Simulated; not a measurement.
# Be5Au with B on a Be site: unfolded bands

Aim: the bands of Be5Au with B on a Be site unfolded onto the small cell's zone, to see what the defect does to them. Spin–orbit coupling is left out of the bands throughout.

Main program and level: unnamed code; DFT, PBEsol, plane-wave PAW, default files, scalar-relativistic.

The database entry behind the starting cell is an old determination (1935), so it need not match the best structure at ambient conditions.

### Step 1. The host crystal

The structure is cubic, space group F-43m (No. 216). The conventional cell has a = 6.097 Å, b = 6.097 Å, c = 6.097 Å, α = 90.00°, β = 90.00°, γ = 90.00°. Nearest to Au lie 16 Be at 2.53 to 2.64 Å. Nearest to Be lie 12 Be at 2.53 Å and 4 Au at 2.64 Å. Nearest to Be lie 9 Be at 2.16 to 2.53 Å and 3 Au at 2.53 Å. Farther neighbours are not listed.

### Step 2. The host crystal

The perfect host is the reference for the supercell.

File input.yaml:

```yaml
crystal:
  lattice:
    - [0.0, 3.0485, 3.0485]
    - [3.0485, 0.0, 3.0485]
    - [3.0485, 3.0485, 0.0]
  atoms:
    - { symbol: Au, position: [0.0, 0.0, 0.0] }
    - { symbol: Be, position: [0.75, 0.75, 0.75] }
    - { symbol: Be, position: [0.875, 0.375, 0.375] }
    - { symbol: Be, position: [0.375, 0.375, 0.375] }
    - { symbol: Be, position: [0.375, 0.375, 0.875] }
    - { symbol: Be, position: [0.375, 0.875, 0.375] }
kpoints:
  mp_grid: { grid: [6, 6, 6] }
scf:
  occupations: { method: fermi_dirac, width: 0.05 }
  n_extra_bands: 4
hamiltonian:
  xc: pbesol
  pseudopotentials: { kind: paw }
output:
  forces: true
  stress: true
```

The run is started by

```
> dft run input.yaml --threads 4 --pin off --max-ram 10240MiB --backend cpu --events-out ev --progress --plain --runs-dir out
```

Numbers of over 12 decimals in the logs are rounded to 6 here.

The log of the run:

```text
scf.n_extra_bands = 4 over 15 filled bands (N_el = 29.0): the run solves 19 bands
Engine: dft, x86_64-unknown-linux-gnu
Pseudopotentials: kind: paw
Pseudopotential: Au, paw, valence charge 19, recommended cutoff 420 eV (normal), Au.paw
Pseudopotential: Be, paw, valence charge 2, recommended cutoff 420 eV (normal), Be.paw
Functional definition: PBEsol
  exchange = pbesol_x
  correlation = pbesol_c
Crystal: 6 atoms, lattice volume = 56.662 Å³
Basis set: ecut = 420 eV, 1067 PW (Γ), exchange–correlation on 60×60×60 points (8 copies of the dense FFT grid, shifted against one another)
Bands: 19, of which v1, the nominal top of the filled ones, is band 15 counted from 1 (14 counted from 0)
Symmetry: 24 space group operations
Space group: F-43m (ITA 216), of the structure as read, at distance tolerance 3.8e-5 Å
k-points: 16 of 216 (time reversal used)
Non-local potential: Au, projectors of the file, l = 0: 3, l = 1: 2, l = 2: 2, l = 3: 1
Non-local potential: Be, projectors of the file, l = 0: 2, l = 1: 2, l = 2: 1
PAW form: soft (Blöchl's): semilocal exchange-correlation on the pseudo side does not see the compensation charge
PAW frozen core: Au, regenerated for the run's functional, and the local potential with it (the file was generated under x = pbe(κ = 0.804, μ = 0.219515), c = pbe(β = 0.066725))
PAW frozen core: Be, regenerated for the run's functional, and the local potential with it (the file was generated under x = pbe(κ = 0.804, μ = 0.219515), c = pbe(β = 0.066725))
PAW one-centre angular grid: Au, 590 points (default); XC on 64 Gauss nodes
PAW one-centre angular grid: Be, 110 points (default); XC on 64 Gauss nodes
Initial density: superposition of atomic densities (neutral atoms: chi_scale 0, normalization atom), corrected by the library's trained network
Initial wavefunctions: pseudopotential atomic-orbital guess
Functional: x = pbesol(κ = 0.804, μ = 0.123457), c = pbesol(β = 0.046)
SCF iter   1: F=—  HF=-13459.581581 eV  |F-HF|=—  |Δ(HF+E_count)|=         —  Δρ=1.92e-3  dr2=2.64e-3  ethr=1.77e-3  ⟨swp⟩=5.4  Hψ=1452  notcnv=0
preconditioner: auto → none  [insulator: Δε(μ)=0.164 eV  Ē_g=9.164 eV  σ=0.050 eV  W_gap=0.57  n_scr=14 (ndim 8)  ℏωp=22.6 eV  f_vac=0.000  D(μ)=0.78/eV (n_scr^D=0)  ε∞_Penn≈7.1]
SCF iter   2: F=—  HF=-13459.580685 eV  |F-HF|=—  |Δ(HF+E_count)|=   8.96e-4  Δρ=7.99e-4  dr2=2.38e-4  ethr=9.10e-6  ⟨swp⟩=2.1  Hψ=555  notcnv=0
SCF iter   3: F=—  HF=-13459.580556 eV  |F-HF|=—  |Δ(HF+E_count)|=   1.29e-4  Δρ=1.47e-4  dr2=4.15e-6  ethr=8.22e-7  ⟨swp⟩=2.0  Hψ=471  notcnv=0
SCF iter   4: F=—  HF=-13459.580535 eV  |F-HF|=—  |Δ(HF+E_count)|=   2.12e-5  Δρ=4.10e-5  dr2=3.73e-7  ethr=1.43e-8  ⟨swp⟩=2.1  Hψ=464  notcnv=0
iter 5 did not close the SCF: its close was put off for the readings that it lacked (scf_convergence_deferred on its scf_iter line)
SCF iter   5: F=-13459.580535 eV  HF=-13459.580535 eV  |F-HF|=1.64e-8  |Δ(HF+E_count)|=   1.24e-7  Δρ=6.93e-6  dr2=2.34e-8  ethr=1.29e-9  ⟨swp⟩=2.4  Hψ=476  notcnv=0
SCF iter   6: F=-13459.580535 eV  HF=-13459.580535 eV  |F-HF|=4.00e-11  |Δ(HF+E_count)|=   7.32e-9  Δρ=1.13e-6  dr2=3.14e-10  ethr=8.06e-11  ⟨swp⟩=1.9  Hψ=953  notcnv=0
SCF 1 converged in 6 iterations: F = -13459.580535 eV  dr2 = 3.14e-10
  greatest PAW one-centre occupation: 1.001 electrons in one spin orbital (limit 2), on the Au atom at site 0 (counted from 0), in its partial waves of l = 0
SCF converged after 6 iterations
Free energy (F): -13459.580535 eV
Harris-Foulkes:  -13459.580535 eV  (|F-HF|=4.00e-11)
Internal energy: -13459.574040 eV  (E = F + TS)
E sigma→0 (E₀):  -13459.577287 eV
Entropy (-TS):   -0.006495 eV (-1.083 meV/atom)
Fermi energy:    12.644183 eV
--- Per-component energies (eV) ---
  E_band       = -328.369697
  E_kinetic    = 705.996388
  E_local      = -2791.525002  (includes V_loc(G=0)·N_el)
  E_nonlocal   = 94.823820
  E_hartree    = 1204.653412
  E_xc         = -326.252254
  E_vxc        = -380.777268  (∫ρ·V_xc dr)
  E_paw        = -9848.979762  (= ΣΔE_a)
  E_vpaw       = -366.195518  (= ΣTr[D̂ρ^β])
  E_aug_tail   = 0.001356  (compensation charges beyond the density's cutoff)
  E_ewald      = -2498.649134
  E_core_change = 0.357136  (= ΣΔE_core)
  E_smearing   = -0.006495  (= −TS)
  E_closure    = 0.000000  (closes the sum)
  Σ components = -13459.580535   (vs F -13459.580535, Δ=0.00e0)
--- Forces (eV/Å), atoms counted from 1 ---
  atom   1  Au    -0.00000000    -0.00000000    -0.00000000
  atom   2  Be     0.00000000     0.00000000    -0.00000000
  atom   3  Be     0.04704033    -0.04704033    -0.04704033
  atom   4  Be     0.04704033     0.04704033     0.04704033
  atom   5  Be    -0.04704033    -0.04704033     0.04704033
  atom   6  Be    -0.04704033     0.04704033    -0.04704033
  max |Σ_I F_I| component: 4.86e-17 eV/Å
--- Stress (GPa, compression-positive) ---
       -1.524555      -0.000000      -0.000000
        0.000000      -1.524555       0.000000
       -0.000000       0.000000      -1.524555
  P = ⅓ Tr σ = -1.5246 GPa (-15.246 kbar)
```

It took 0.57 s on 4 threads of AMD EPYC 7B13 (Zen 3), shared host; peak memory 0.4 GiB; 1.5 s of CPU time.

Reading the cycles: dr2 is the Hartree energy of the density residual (eV), the measure of convergence; HF is the Harris–Foulkes estimate of the energy, which meets the free energy F at convergence.

Numbers from this step:

* free energy: -13459.5805 eV
* energy at zero smearing: -13459.5773 eV
* smearing term TS: 0.006495 eV
* Fermi energy: 12.64 eV
* symmetry operations: 24
* pressure: -1.525 GPa

At -1.5 GPa the cell is away from the equilibrium volume of this level: left free, it would shrink.

### Step 3. Relaxing the atoms

System of this step: Be19BAu4. The cell holds 24 atoms: 4 Au, 19 Be and 1 B. Cell: a = 6.097 Å, b = 6.097 Å, c = 6.097 Å, α = 90.0°, β = 90.0°, γ = 90.0°. It derives from Be5Au. How the cell was made: dopant; site: Be; dopant: B. Nearest the centre at fractional (0.125, 0.875, 0.625): B22 at 0.00 Å, Be16 at 2.16 Å, Be19 at 2.16 Å, Be9 at 2.16 Å, Be10 at 2.16 Å, Be18 at 2.16 Å, Be14 at 2.16 Å, Be6 at 2.53 Å.

Atoms near a foreign or missing neighbour move off the ideal sites, so they are relaxed first.

File input.yaml:

```yaml
crystal:
  lattice:
    - [6.097, 0.0, 0.0]
    - [0.0, 6.097, 0.0]
    - [0.0, 0.0, 6.097]
  atoms:
    - { symbol: Au, position: [0.0, 0.0, 0.0] }
    - { symbol: Au, position: [0.5, 0.5, 0.0] }
    - { symbol: Au, position: [0.5, 0.0, 0.5] }
    - { symbol: Au, position: [0.0, 0.5, 0.5] }
    - { symbol: Be, position: [0.75, 0.75, 0.75] }
    - { symbol: Be, position: [0.25, 0.25, 0.75] }
    - { symbol: Be, position: [0.25, 0.75, 0.25] }
    - { symbol: Be, position: [0.75, 0.25, 0.25] }
    - { symbol: Be, position: [0.375, 0.625, 0.625] }
    - { symbol: Be, position: [0.875, 0.125, 0.625] }
    - { symbol: Be, position: [0.875, 0.625, 0.125] }
    - { symbol: Be, position: [0.375, 0.125, 0.125] }
    - { symbol: Be, position: [0.375, 0.375, 0.375] }
    - { symbol: Be, position: [0.875, 0.875, 0.375] }
    - { symbol: Be, position: [0.875, 0.375, 0.875] }
    - { symbol: Be, position: [0.375, 0.875, 0.875] }
    - { symbol: Be, position: [0.625, 0.625, 0.375] }
    - { symbol: Be, position: [0.125, 0.125, 0.375] }
    - { symbol: Be, position: [0.125, 0.625, 0.875] }
    - { symbol: Be, position: [0.625, 0.125, 0.875] }
    - { symbol: Be, position: [0.625, 0.375, 0.625] }
    - { symbol: B, position: [0.125, 0.875, 0.625] }
    - { symbol: Be, position: [0.125, 0.375, 0.125] }
    - { symbol: Be, position: [0.625, 0.875, 0.125] }
kpoints:
  mp_grid: { grid: [6, 6, 6] }
scf:
  occupations: { method: fermi_dirac, width: 0.05 }
  n_extra_bands: 25
hamiltonian:
  xc: pbesol
  pseudopotentials: { kind: paw }
output:
  forces: true
relax:
  f_tol: 0.04
  max_steps: 40
```

The log of the run:

```text
[...]
Crystal: 24 atoms, lattice volume = 226.646 Å³
Basis set: ecut = 420 eV, 4385 PW (Γ), exchange–correlation on 90×90×90 points (8 copies of the dense FFT grid, shifted against one another)
Bands: 84, of which v1, the nominal top of the filled ones, is band 59 counted from 1 (58 counted from 0)
Symmetry: 6 space group operations
[...]
k-points: 32 of 216 (time reversal used)
[...]
SCF iter   1: F=—  HF=-53898.910292 eV  |F-HF|=—  |Δ(HF+E_count)|=         —  Δρ=2.88e-3  dr2=3.26e-2  ethr=1.77e-3  ⟨swp⟩=8.8  Hψ=14848  notcnv=0  defer=323
[...]
SCF iter   6: F=-53898.900181 eV  HF=-53898.900181 eV  |F-HF|=1.20e-7  |Δ(HF+E_count)|=   7.41e-7  Δρ=5.98e-6  dr2=1.51e-7  ethr=2.63e-9  ⟨swp⟩=2.0  Hψ=6643  notcnv=0
SCF 1 converged in 6 iterations: F = -53898.900181 eV  dr2 = 1.51e-7
[...]
relax step   1: F+E_penalty+E_count = -53898.90018112 eV  Δ(F+E_penalty+E_count) = +0.000e0 eV  max|allowed force component| = 4.477e-1 eV/Å  Δτ_max = 0.0000 Å  (6 SCF iters, dr2 threshold 4.00e-5 eV, accepted)
[...]
iter 1 solved again at ethr=2.74e-4 eV; its pass at ethr=3.10e-3 eV (dr2=3.20e-1 eV) is discarded
[...]
SCF iter   6: F=-53899.084427 eV  HF=-53899.084428 eV  |F-HF|=7.28e-7  |Δ(HF+E_count)|=   4.01e-6  Δρ=1.76e-5  dr2=1.00e-6  ethr=1.07e-8  ⟨swp⟩=3.9  Hψ=6733  notcnv=0
SCF 2 converged in 6 iterations: F = -53899.084427 eV  dr2 = 1.00e-6
relax step   2: F+E_penalty+E_count = -53899.08442731 eV  Δ(F+E_penalty+E_count) = -1.842e-1 eV  max|allowed force component| = 2.254e-1 eV/Å  Δτ_max = 0.0623 Å  (6 SCF iters, dr2 threshold 1.25e-5 eV, accepted)
[...]
SCF iter   6: F=-53899.152738 eV  HF=-53899.152739 eV  |F-HF|=6.93e-7  |Δ(HF+E_count)|=   5.84e-6  Δρ=2.02e-5  dr2=1.07e-6  ethr=2.71e-9  ⟨swp⟩=2.3  Hψ=8737  notcnv=0
SCF 3 converged in 6 iterations: F = -53899.152738 eV  dr2 = 1.07e-6
relax step   3: F+E_penalty+E_count = -53899.15273790 eV  Δ(F+E_penalty+E_count) = -6.831e-2 eV  max|allowed force component| = 4.788e-2 eV/Å  Δτ_max = 0.0693 Å  (6 SCF iters, dr2 threshold 3.18e-6 eV, accepted)
SCF iter   1: F=—  HF=-53899.157118 eV  |F-HF|=—  |Δ(HF+E_count)|=         —  Δρ=1.05e-3  dr2=5.46e-3  ethr=1.17e-4  ⟨swp⟩=2.9  Hψ=5067  notcnv=0  defer=527
[...]
SCF iter   6: F=-53899.155361 eV  HF=-53899.155361 eV  |F-HF|=3.52e-8  |Δ(HF+E_count)|=   5.41e-8  Δρ=2.16e-6  dr2=4.07e-8  ethr=8.55e-11  ⟨swp⟩=4.0  Hψ=7027  notcnv=0
SCF 4 converged in 6 iterations: F = -53899.155361 eV  dr2 = 4.07e-8
relax step   4: F+E_penalty+E_count = -53899.15536100 eV  Δ(F+E_penalty+E_count) = -2.623e-3 eV  max|allowed force component| = 2.271e-2 eV/Å  Δτ_max = 0.0218 Å  (6 SCF iters, accepted)
SCF converged after 6 iterations
Free energy (F): -53899.155361 eV
[...]
Internal energy: -53899.123554 eV  (E = F + TS)
E sigma→0 (E₀):  -53899.139457 eV
Entropy (-TS):   -0.031807 eV (-1.325 meV/atom)
Fermi energy:    12.726487 eV
[...]
--- Forces (eV/Å), atoms counted from 1 ---
  atom   1  Au    -0.00228066     0.00228066     0.00929911
  atom   2  Au     0.00813532    -0.00813532     0.00813532
  atom   3  Au     0.00929911     0.00228066    -0.00228066
  atom   4  Au    -0.00228066    -0.00929911    -0.00228066
  atom   5  Be    -0.00018744     0.00439592    -0.00439592
  atom   6  Be    -0.00439592     0.00018744    -0.00439592
  atom   7  Be    -0.00439592     0.00439592    -0.00018744
  atom   8  Be    -0.02270973     0.02270973    -0.02270973
  atom   9  Be     0.00751911    -0.00751911     0.01434694
  atom  10  Be    -0.00233076     0.00233076     0.01090072
  atom  11  Be    -0.00996485    -0.00626485    -0.00221935
  atom  12  Be     0.00626485     0.00996485    -0.00221935
  atom  13  Be     0.00626485     0.00221935    -0.00996485
  atom  14  Be    -0.00233076    -0.01090072    -0.00233076
  atom  15  Be    -0.00996485     0.00221935     0.00626485
  atom  16  Be     0.00751911    -0.01434694     0.00751911
  atom  17  Be    -0.00221935    -0.00626485    -0.00996485
  atom  18  Be     0.01090072     0.00233076    -0.00233076
  atom  19  Be     0.01434694    -0.00751911     0.00751911
  atom  20  Be    -0.00221935     0.00996485     0.00626485
  atom  21  Be     0.00305693    -0.00305693     0.00296906
  atom  22  B     -0.01406682     0.01406682    -0.01406682
  atom  23  Be     0.00296906    -0.00305693     0.00305693
  atom  24  Be     0.00305693    -0.00296906     0.00305693
  max |Σ_I F_I| component: 1.42e-5 eV/Å
--- Relaxed structure (4 steps of the walk, 4 accepted, 0 SCFs on fresh bases) ---
  F+E_penalty+E_count = -53899.15536100 eV   max|allowed force component| = 2.271e-2 eV/Å
  atoms:
    - { symbol: Au, position: [-0.00329334, 0.00329334, 0.017640] }
    - { symbol: Au, position: [0.491886, 0.508114, -0.00811444] }
    - { symbol: Au, position: [0.517640, 0.00329334, 0.496707] }
    - { symbol: Au, position: [-0.00329334, 0.482360, 0.496707] }
    - { symbol: Be, position: [0.746867, 0.747689, 0.752311] }
    - { symbol: Be, position: [0.252311, 0.253133, 0.752311] }
    - { symbol: Be, position: [0.252311, 0.747689, 0.246867] }
    - { symbol: Be, position: [0.748986, 0.251014, 0.248986] }
    - { symbol: Be, position: [0.363980, 0.636020, 0.614038] }
    - { symbol: Be, position: [0.887834, 0.112166, 0.636842] }
    - { symbol: Be, position: [0.873202, 0.623740, 0.123529] }
    - { symbol: Be, position: [0.376260, 0.126798, 0.123529] }
    - { symbol: Be, position: [0.376260, 0.376471, 0.373202] }
    - { symbol: Be, position: [0.887834, 0.863158, 0.387834] }
    - { symbol: Be, position: [0.873202, 0.376471, 0.876260] }
    - { symbol: Be, position: [0.363980, 0.885962, 0.863980] }
    - { symbol: Be, position: [0.623529, 0.623740, 0.373202] }
    - { symbol: Be, position: [0.136842, 0.112166, 0.387834] }
    - { symbol: Be, position: [0.114038, 0.636020, 0.863980] }
    - { symbol: Be, position: [0.623529, 0.126798, 0.876260] }
    - { symbol: Be, position: [0.624218, 0.375782, 0.623659] }
    - { symbol: B, position: [0.124003, 0.875997, 0.624003] }
    - { symbol: Be, position: [0.123659, 0.375782, 0.124218] }
    - { symbol: Be, position: [0.624218, 0.876341, 0.124218] }
```

It took 33 s on 4 threads; peak memory 1.1 GiB.

This run has no spin polarisation although its electron count is odd.

The steps of the relaxation:

```tsv
step	energy less that of the first step (eV)	largest force component (eV/Å)
1	0.0000	0.4477
2	-0.1842	0.2254
3	-0.2526	0.0479
4	-0.2552	0.0227
```

Forces are held to the 6 operations that the run works with; a distortion that breaks them can't arise in this run.

The atoms that moved most (Å):

```tsv
atom	dx	dy	dz	length
Be10	0.078	-0.078	0.072	0.132
Be14	0.078	-0.072	0.078	0.132
Be18	0.072	-0.078	0.078	0.132
Be9	-0.067	0.067	-0.067	0.116
Be19	-0.067	0.067	-0.067	0.116
Be16	-0.067	0.067	-0.067	0.116
Au1	-0.020	0.020	0.108	0.111
Au4	-0.020	-0.108	-0.020	0.111
```

Numbers from this step:

| Quantity | Value |
| --- | --- |
| free energy | -53899.1554 eV |
| energy at zero smearing | -53899.1395 eV |
| smearing term TS | 0.03181 eV |
| Fermi energy | 12.73 eV |
| symmetry operations | 6 |

The relaxation ends 11 meV an atom lower, with a largest force component of 0.023 eV/Å.

(Continued in part 2 of 2.)

[Logs are printed without paths, hosts, clocks, repeated set-up lines and the standing remarks that a program may print on its own settings, such as how far it seeks lower states.]

[Hosts, paths, dates, database ids (printed as entryN), source tags and the programs' standing remarks are cut or masked in the printed files.]

[Maps of the electrostatic potential energy from the program leave out the sawtooth potential of an applied field or a dipole correction, so their vacuum need not be flat; work functions include it.]
